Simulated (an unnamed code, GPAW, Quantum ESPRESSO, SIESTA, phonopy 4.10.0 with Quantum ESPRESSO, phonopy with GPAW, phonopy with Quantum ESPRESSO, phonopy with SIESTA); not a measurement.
## Germanium (Fd-3m): bases and programs for finite displacements

Wanted: supercells of Germanium (Fd-3m) of one size, with several sources of forces.

Program: Quantum ESPRESSO 7.5. Level of theory: DFT LDA, scalar-relativistic, plane waves, JTH PAW pseudopotentials (first level). Results are calculated unless marked as measured.

## 1. Set-up

Symmetry: Fd-3m, No. 227, cubic system. The conventional cell has a = 5.658 Å, b = 5.658 Å, c = 5.658 Å, α = 90.00°, β = 90.00°, γ = 90.00°. Nearest to Ge lie 4 Ge at 2.45 Å.

## 2. A probe with smearing

A cheap run with smearing and empty bands tells whether the crystal has a gap, which sets the smearing width and the k meshes later on.

This step: DFT LDA, scalar-relativistic, plane waves, PAW; PAW set soft_1 (unnamed code).

The input, input.yaml:

```yaml
crystal:
  lattice:
    - [0.0, 2.82891, 2.82891]
    - [2.82891, 0.0, 2.82891]
    - [2.82891, 2.82891, 0.0]
  atoms:
    - { symbol: Ge, position: [0.0, 0.0, 0.0] }
    - { symbol: Ge, position: [0.25, 0.25, 0.25] }
kpoints:
  mp_grid: { grid: [6, 6, 6] }
hamiltonian:
  xc: lda
  pseudopotentials: { kind: paw, paw: { folder: soft_1 }, xc_functional: pbe }
scf:
  occupations: { method: gaussian, width: 0.1 }
output:
  forces: true
  stress: true
  eigenvalues: true
```

Launch:

```bash
$ dft run input.yaml --threads 4 --pin off --max-ram 9216MiB --backend cpu --events-out ev --progress --plain --runs-dir out
```

Numbers of over 12 decimals in the logs are rounded to 6 here.

The program printed:

```text
Engine: dft, x86_64-unknown-linux-gnu
Pseudopotentials: kind: paw
Pseudopotential: Ge, paw, valence charge 14, recommended cutoff 420 eV (normal), soft_1/Ge.paw
Functional definition: SPW92
  exchange = slater_x
  correlation = pw_c
Crystal: 2 atoms, lattice volume = 45.278 Å³
Basis set: ecut = 420 eV, 893 PW (Γ)
Bands: 18, of which v1, the nominal top of the filled ones, is band 14 counted from 1 (13 counted from 0)
Symmetry: 48 space group operations
Space group: Fd-3m (ITA 227), of the structure as read, at distance tolerance 3.6e-5 Å
k-points: 16 of 216
Non-local potential: Ge, projectors of the file, l = 0: 2, l = 1: 2, l = 2: 3, l = 3: 1
PAW form: soft (Blöchl's): semilocal exchange-correlation on the pseudo side does not see the compensation charge
PAW frozen core: Ge, regenerated for the run's functional, and the local potential with it (the file was generated under x = pbe(κ = 0.804, μ = 0.219515), c = pbe(β = 0.066725))
[...]
E_ewald      = -2687.134708
  E_core_change = 3.816653  (= ΣΔE_core)
  E_smearing   = -0.001501  (= −TS)
  E_closure    = 0.000000  (closes the sum)
  Σ components = -8431.404062   (vs F -8431.404062, Δ=0.00e0)
--- Forces (eV/Å), atoms counted from 1 ---
  atom   1  Ge    -0.00000000    -0.00000000     0.00000000
  atom   2  Ge    -0.00000000    -0.00000000     0.00000000
  max |Σ_I F_I| component: 2.22e-16 eV/Å
--- Stress (GPa, compression-positive) ---
       -1.170267      -0.000000       0.000000
       -0.000000      -1.170267       0.000000
       -0.000000      -0.000000      -1.170267
  P = ⅓ Tr σ = -1.1703 GPa (-11.703 kbar)
--- Band table (eV; the first three rows and the last of 16) ---
  k-point 0: bands = [... 10 lower, -4.5768, 8.0524, 8.2376, 8.2376, 8.2376, 10.7613, 10.7613, 10.7613]
  k-point 1: bands = [... 10 lower, -4.2411, 5.0013, 7.7152, 7.7152, 9.0693, 11.4508, 11.4508, 12.2953]
  k-point 2: bands = [... 10 lower, -3.3107, 2.0970, 7.0713, 7.0713, 8.5116, 11.9811, 11.9811, 15.1296]
  k-point 15: bands = [... 10 lower, -0.6290, -0.6290, 4.4942, 4.4942, 10.8560, 10.8560, 14.7235, 14.7235]
[key lines of the parts left out:]
SCF converged after 7 iterations
Free energy (F): -8431.404062 eV
Fermi energy:    8.221321 eV
```

Wall time 3.3 s (4 threads of Intel Xeon at 2.70GHz, shared host); peak memory 0.3 GiB.

Worked out from the results:

```yaml
pressure: -1.170 GPa
volume_per_atom: 22.64 Å³
gap_on_the_k_mesh: 0 eV
```

No gap opens on this mesh, so smearing is kept; the start stands at -1.2 GPa.

## 3. Relaxing the cell, Quantum ESPRESSO LDA

A level has its own equilibrium cell, which is sought here; levels that aren't relaxed below take the first one's cell. Plane waves with JTH PAW potentials: the basis doesn't move with the atoms and converges with the cutoff.

This step: DFT LDA, scalar-relativistic, plane waves, JTH PAW pseudopotentials (Quantum ESPRESSO 7.5).

The input, relax.py:

```python
import os
import numpy as np
from ase.io import read, write
from ase.calculators.espresso import Espresso, EspressoProfile
from ase.constraints import FixSymmetry
from ase.optimize import BFGS
from ase.filters import FrechetCellFilter

def calculator(label):
    return Espresso(profile=EspressoProfile(command='mpirun -n 4 pw.x -nk 4', pseudo_dir=os.path.abspath('pseudo')), directory=label,
                    pseudopotentials={'Ge': 'Ge.upf'}, kpts=(14, 14, 14),
                    input_data=dict(ecutwfc=68.0, ecutrho=340.0, occupations='smearing', smearing='fd', degauss=0.00735, conv_thr=1e-10,
                                    mixing_beta=0.7, electron_maxstep=200, tprnfor=True, tstress=True, disk_io='none'))

atoms = read('POSCAR')
atoms.set_constraint(FixSymmetry(atoms, symprec=1e-3))
atoms.calc = calculator('relax')
opt = BFGS(FrechetCellFilter(atoms), trajectory='relax.traj')
if not opt.run(fmax=0.002, steps=80):
    raise RuntimeError('relaxation not converged')
print('cell', atoms.cell.cellpar().round(4), 'volume per atom', round(atoms.get_volume() / len(atoms), 4))
```

The input, POSCAR:

```
Ge
 1.0000000000000000
     0.0000000000000000    2.8289100000000000    2.8289100000000000
     2.8289100000000000    0.0000000000000000    2.8289100000000000
     2.8289100000000000    2.8289100000000000    0.0000000000000000
 Ge 
   2
Direct
  0.0000000000000000  0.0000000000000000 -0.0000000000000000
  0.2500000000000000  0.2500000000000000  0.2500000000000000
```

Launch:

```bash
$ python relax.py
```

The program printed:

```text
[clock times left out]
Step          Energy          fmax
BFGS:    0    -8429.280426        0.152363
BFGS:    1    -8429.281252        0.121700
BFGS:    2    -8429.282471        0.005195
BFGS:    3    -8429.282487        0.000552
cell [ 3.9798  3.9798  3.9798 60.     60.     60.    ] volume per atom 22.2865
```

Hardware: 4 MPI ranks.

Step by step:

```
step  energy less that of the first step (eV)  volume (Å³)
   1                                   0.0000        45.28
   2                                  -0.0008        45.13
   3                                  -0.0020        44.55
   4                                  -0.0021        44.57
```

```
conventional cell, symmetrised  before  after  change
                         a (Å)   5.658  5.628  -0.5 %
                         b (Å)   5.658  5.628  -0.5 %
                         c (Å)   5.658  5.628  -0.5 %
              volume (Å³/atom)   22.64  22.29  -1.6 %
```

Final coordinates:

```cif
data_structure
_symmetry_space_group_name_H-M 'P 1'
_symmetry_Int_Tables_number 1
_cell_length_a 3.9798
_cell_length_b 3.9798
_cell_length_c 3.9798
_cell_angle_alpha 60.000
_cell_angle_beta 60.000
_cell_angle_gamma 60.000
_cell_volume 44.57
loop_
_atom_site_label
_atom_site_type_symbol
_atom_site_fract_x
_atom_site_fract_y
_atom_site_fract_z
_atom_site_occupancy
Ge1 Ge 0.00000 0.00000 0.00000 1
Ge2 Ge 0.25000 0.25000 0.25000 1
```

Numbers from this step:

```yaml
volume_per_atom: 22.29 Å³
```

The cutoff is raised for this step, since the stress converges more slowly than the forces and a low one would shrink the cell.

## 4. Forces on displaced supercells, Quantum ESPRESSO LDA (own cell)

Moving one atom of a 2×2×2 supercell by 0.02 Å and reading all forces gives a row of force constants; symmetry keeps the number of cells small.

The input, forces.py:

```python
import os
import numpy as np
from ase.io import read, write
from ase.calculators.espresso import Espresso, EspressoProfile
from glob import glob

def calculator(label):
    return Espresso(profile=EspressoProfile(command='mpirun -n 4 pw.x -nk 4', pseudo_dir=os.path.abspath('pseudo')), directory=label,
                    pseudopotentials={'Ge': 'Ge.upf'}, kpts=(6, 6, 6),
                    input_data=dict(ecutwfc=50.0, ecutrho=250.0, occupations='smearing', smearing='fd', degauss=0.00735, conv_thr=1e-10,
                                    mixing_beta=0.7, electron_maxstep=200, tprnfor=True, tstress=False, disk_io='none'))

forces = []
for name in sorted(glob('POSCAR-*')):
    atoms = read(name, format='vasp')
    atoms.calc = calculator(name.replace('POSCAR', 'disp'))
    forces.append(atoms.get_forces())
    print(name, 'energy', round(atoms.get_potential_energy(), 6), 'eV  largest force', round(float(abs(forces[-1]).max()), 5), 'eV/A', flush=True)
np.save('forces.npy', np.array(forces))
```

The input, POSCAR:

```
Ge
 1.0000000000000000
     0.0000000000000000    2.8141506999999990    2.8141506999999990
     2.8141506999999990    0.0000000000000000    2.8141506999999986
     2.8141506999999990    2.8141506999999981    0.0000000000000000
 Ge 
   2
Direct
  0.0000000000000000  0.0000000000000000 -0.0000000000000000
  0.2500000000000000  0.2500000000000000  0.2500000000000000
```

The input, displace.py:

```python
import phonopy
from phonopy.interface.calculator import read_crystal_structure, write_supercells_with_displacements

cell, info = read_crystal_structure('POSCAR', interface_mode='vasp')
ph = phonopy.Phonopy(cell, supercell_matrix=[2, 2, 2], primitive_matrix='P')
ph.generate_displacements(distance=0.02)
write_supercells_with_displacements('vasp', ph.supercell, ph.supercells_with_displacements)
ph.save('phonopy_disp.yaml')
print(len(ph.supercells_with_displacements), 'displaced supercells of', len(ph.supercell), 'atoms')
```

Launch:

```bash
$ python displace.py
$ python forces.py
```

The program printed:

```text
POSCAR-001 energy -67434.197621 eV  largest force 0.16555 eV/A
```

The largest force component is 0.17 eV/Å. The forces are taken at 50 Ry, well under the cutoff of the relaxation, so they carry a larger basis error.

## 5. From forces to phonons, Quantum ESPRESSO LDA (own cell)

Forces over shifts give the constants, symmetry fills in the rest, and the drift of the forces is removed so that the acoustic modes vanish at Γ. Only wavevectors that fit the supercell are exact.

The input, phonons.py:

```python
import numpy as np
import phonopy

ph = phonopy.load('phonopy_disp.yaml', produce_fc=False, is_nac=False)
f = np.load('forces.npy')
ph.forces = f - f.mean(axis=1, keepdims=True)
ph.produce_force_constants()
ph.symmetrize_force_constants()
ph.run_mesh([2, 2, 2], is_gamma_center=True)
for q, w, x in zip(ph.mesh.qpoints, ph.mesh.weights, ph.mesh.frequencies):
    print('q', np.round(q, 4), 'weight', w, 'THz', np.round(x, 3))
ph.run_mesh([15, 15, 15], is_gamma_center=True)
ph.run_thermal_properties(temperatures=[100, 300], cutoff_frequency=0.05)
for t, F, S, C in zip(*ph.thermal_properties.thermal_properties):
    print(f'T {t:.0f} K  F {F:.3f} kJ/mol  S {S:.3f} J/K/mol  Cv {C:.3f} J/K/mol')
```

Launch:

```bash
$ python phonons.py
```

The program printed:

```text
q [0. 0. 0.] weight 1 THz [-0.    -0.     0.     8.621  8.621  8.621]
q [-0.5  0.   0. ] weight 4 THz [1.759 1.759 6.439 7.068 8.418 8.418]
q [-0.5 -0.5  0. ] weight 3 THz [2.187 2.187 7.032 7.032 8.008 8.008]
T 100 K  F 5.843 kJ/mol  S 22.764 J/K/mol  Cv 28.154 J/K/mol
T 300 K  F -3.420 kJ/mol  S 65.369 J/K/mol  Cv 45.988 J/K/mol
```

Worked out from the results:

```yaml
share_of_modes_beyond_3i_cm_minus1_on_the_dense_interpolated_mesh: 0
mean_frequency: 188.7 cm⁻¹
debye_temperature_second_moment: 389 K
logarithmic_mean_frequency: 159.1 cm⁻¹
lowest_frequency_on_the_path: 0 cm⁻¹
highest_optical_zone_centre_mode_no_lo_to_term: 287.6 cm⁻¹
lowest_optical_zone_centre_mode: 287.6 cm⁻¹
lowest_mode_on_the_q_mesh_acoustic_ones_at_the_zone_centre_apart: 58.68 cm⁻¹
zero_point_energy_per_atom: 35.1 meV
heat_capacity_at_300_k: 23.00 J/(mol atoms K)
vibrational_entropy_at_300_k: 32.70 J/(mol atoms K)
```

No LO-TO term; unit eigenvectors of the mass-weighted matrix. Modes at Γ:

```
mode  frequency (cm⁻¹)  symmetry
   1               0.0       T1u
   2               0.0       T1u
   3               0.0       T1u
   4             287.6       T2g
   5             287.6       T2g
   6             287.6       T2g
```

Displacements in mode 6 (287.6 cm⁻¹), the largest set to 1:
```
Ge1  0.00  1.00 -0.51
Ge2  0.00 -1.00  0.51
```

Frequencies (cm⁻¹) at each irreducible wavevector; negative means imaginary. Frequencies by wavevector:

```
q (fractions)  star  mode 1  mode 2  mode 3  mode 4  mode 5  mode 6
        0 0 0     1       0       0       0   287.6   287.6   287.6
     -0.5 0 0     4   58.68   58.68   214.8   235.8   280.8   280.8
  -0.5 -0.5 0     3   72.94   72.94   234.6   234.6   267.1   267.1
```

Phonopy, no LO-TO term. The phonon branches at the labelled points (cm⁻¹):

```
    point  branch 1  branch 2  branch 3  branch 4  branch 5  branch 6
        Γ         0         0         0       288       288       288
  halfway        49        49       134       279       279       281
        X        73        73       235       235       267       267
  halfway        72        92       228       231       268       270
        U        70       120       213       227       271       275
jump to K        70       120       213       227       271       275
  halfway        46        75       135       272       282       283
        Γ         0         0         0       288       288       288
  halfway        40        40       122       278       284       284
        L        59        59       215       236       281       281
  halfway        68       106       205       233       277       278
        W       106       106       217       217       273       273
  halfway        90        90       226       226       270       270
        X        73        73       235       235       267       267
```

The phonon branches as a text plot (rows in cm⁻¹):

```
    282 |********         ******************************
    270 |        ************  **            **        **********
    258 |          *          *                *
    246 |           *        *                  *
    234 |            **** ***                    *******      ***
    222 |           *   **                              ******
    210 |          *     *                       ****** **
    198 |                 ***                   *      *
    186 |         *          *
    174 |        *                             *
    162 |                     *               *
    150 |       *              *
    138 |      *                *            *
    126 |                 ***               *
    114 |     *          *   *   *                     ***
    102 |               *     *            *         **   ***
     90 |    *         *       *  *                     **   **
     78 |           ****        *  *      *         *  *       **
     66 |   *    ***    ******           *        *****
     54 |      **             ** *  *         ******
     42 |  *  *                 ***     *   **
     30 |   **                    ** **   **
     18 | **                        *   **
      6 |**                          ***
         Γ           X  U|K            Γ         L        W     X
```

Harmonic thermodynamic functions per atom, summed by phonopy over a mesh off the zone centre; melting is ignored. Thermodynamic functions:

```
T (K)  F_vib (meV/atom)  S (J/mol-atom/K)  C_V (J/mol-atom/K)
    0              35.1                 0                   0
   50             34.33             4.323               6.878
  100             30.27             11.39               14.08
  200             11.73             23.75               20.93
  300            -17.77              32.7                  23
  400             -55.3             39.45               23.81
  500            -99.06             44.81               24.21
  600            -147.9             49.24               24.43
  700            -200.9             53.02               24.56
  800            -257.6              56.3               24.65
  900            -317.5             59.21               24.71
 1000            -380.2             61.82               24.76
```

The lowest mode on the 2×2×2 mesh, acoustic ones at Γ apart, lies at 59 cm⁻¹.

## 6. The level's own cell, GPAW LDA

A level has its own equilibrium cell, which is sought here; levels that aren't relaxed below take the first one's cell. Plane waves don't move with the atoms and converge with the cutoff; the PAW setups add fixed atomic parts.

This step: DFT LDA, scalar-relativistic, plane waves, GPAW PAW setups (GPAW 26.7.0).

The input, relax.py:

```python
import os
import numpy as np
from ase.io import read, write
from gpaw import GPAW, PW, FermiDirac
from ase.constraints import FixSymmetry
from ase.optimize import BFGS
from ase.filters import FrechetCellFilter

def calculator(label):
    return GPAW(mode=PW(650), xc='LDA', kpts={'size': (14, 14, 14), 'gamma': True}, occupations=FermiDirac(0.1),
                convergence={'forces': 1e-4, 'density': 1e-7}, maxiter=200, txt=label + '.txt')

atoms = read('POSCAR')
atoms.set_constraint(FixSymmetry(atoms, symprec=1e-3))
atoms.calc = calculator('relax')
opt = BFGS(FrechetCellFilter(atoms), trajectory='relax.traj')
if not opt.run(fmax=0.002, steps=80):
    raise RuntimeError('relaxation not converged')
print('cell', atoms.cell.cellpar().round(4), 'volume per atom', round(atoms.get_volume() / len(atoms), 4))
```

POSCAR is that of step 4.

Launch:

```bash
$ mpirun -n 4 gpaw python relax.py
```

The program printed:

```text
[clock times left out]
Step          Energy          fmax
BFGS:    0      -10.393675        0.021435
BFGS:    1      -10.393696        0.016772
BFGS:    2      -10.393737        0.000047
cell [ 3.9826  3.9826  3.9826 60.     60.     60.    ] volume per atom 22.3336
cell [ 3.9826  3.9826  3.9826 60.     60.     60.    ] volume per atom 22.3336
cell [ 3.9826  3.9826  3.9826 60.     60.     60.    ] volume per atom 22.3336
cell [ 3.9826  3.9826  3.9826 60.     60.     60.    ] volume per atom 22.3336
```

Little changed from the start: no atom moved by 0.005 Å and no cell edge by 0.1 %.

Numbers from this step:

```yaml
volume_per_atom: 22.33 Å³
```

Its volume is 0.2 % above that of the first level. The cutoff is raised for this step, since the stress converges more slowly than the forces and a low one would shrink the cell.

## 7. Displaced cells, GPAW LDA (own cell)

The input, forces.py:

```python
import os
import numpy as np
from ase.io import read, write
from gpaw import GPAW, PW, FermiDirac
from glob import glob
from ase.parallel import parprint, world

def calculator(label):
    return GPAW(mode=PW(600), xc='LDA', kpts={'size': (6, 6, 6), 'gamma': True}, occupations=FermiDirac(0.1),
                convergence={'forces': 1e-4, 'density': 1e-7}, maxiter=200, txt=label + '.txt')

forces = []
for name in sorted(glob('POSCAR-*')):
    atoms = read(name, format='vasp')
    atoms.calc = calculator(name.replace('POSCAR', 'disp'))
    forces.append(atoms.get_forces())
    parprint(name, 'energy', round(atoms.get_potential_energy(), 6), 'eV  largest force', round(float(abs(forces[-1]).max()), 5), 'eV/A', flush=True)
if world.rank == 0:
    np.save('forces.npy', np.array(forces))
```

The input, POSCAR:

```
Ge
 1.0000000000000000
     0.0000000000000000    2.8161322999999991    2.8161322999999991
     2.8161322999999996    0.0000000000000000    2.8161322999999991
     2.8161322999999996    2.8161322999999991    0.0000000000000000
 Ge 
   2
Direct
  0.0000000000000000  0.0000000000000000 -0.0000000000000000
  0.2500000000000000  0.2500000000000000  0.2500000000000000
```

displace.py is that of step 4.

Launch:

```bash
$ python displace.py
$ mpirun -n 4 gpaw python forces.py
```

The program printed:

```text
POSCAR-001 energy -83.123799 eV  largest force 0.16829 eV/A
```

Worked out from the results:

* net force left over, by displaced cell: 0 eV/Å

The largest force component is 0.17 eV/Å.

(Part 1 of 3 ends here.)

[Host names and launcher messages were left out of these logs when they were recorded.]

[Logs are printed without paths, hosts, clocks, repeated set-up lines and the standing remarks that a program may print on its own settings, such as how far it seeks lower states.]

[Hosts, paths, dates, database ids (printed as entryN), source tags and the programs' standing remarks are cut or masked in the printed files.]
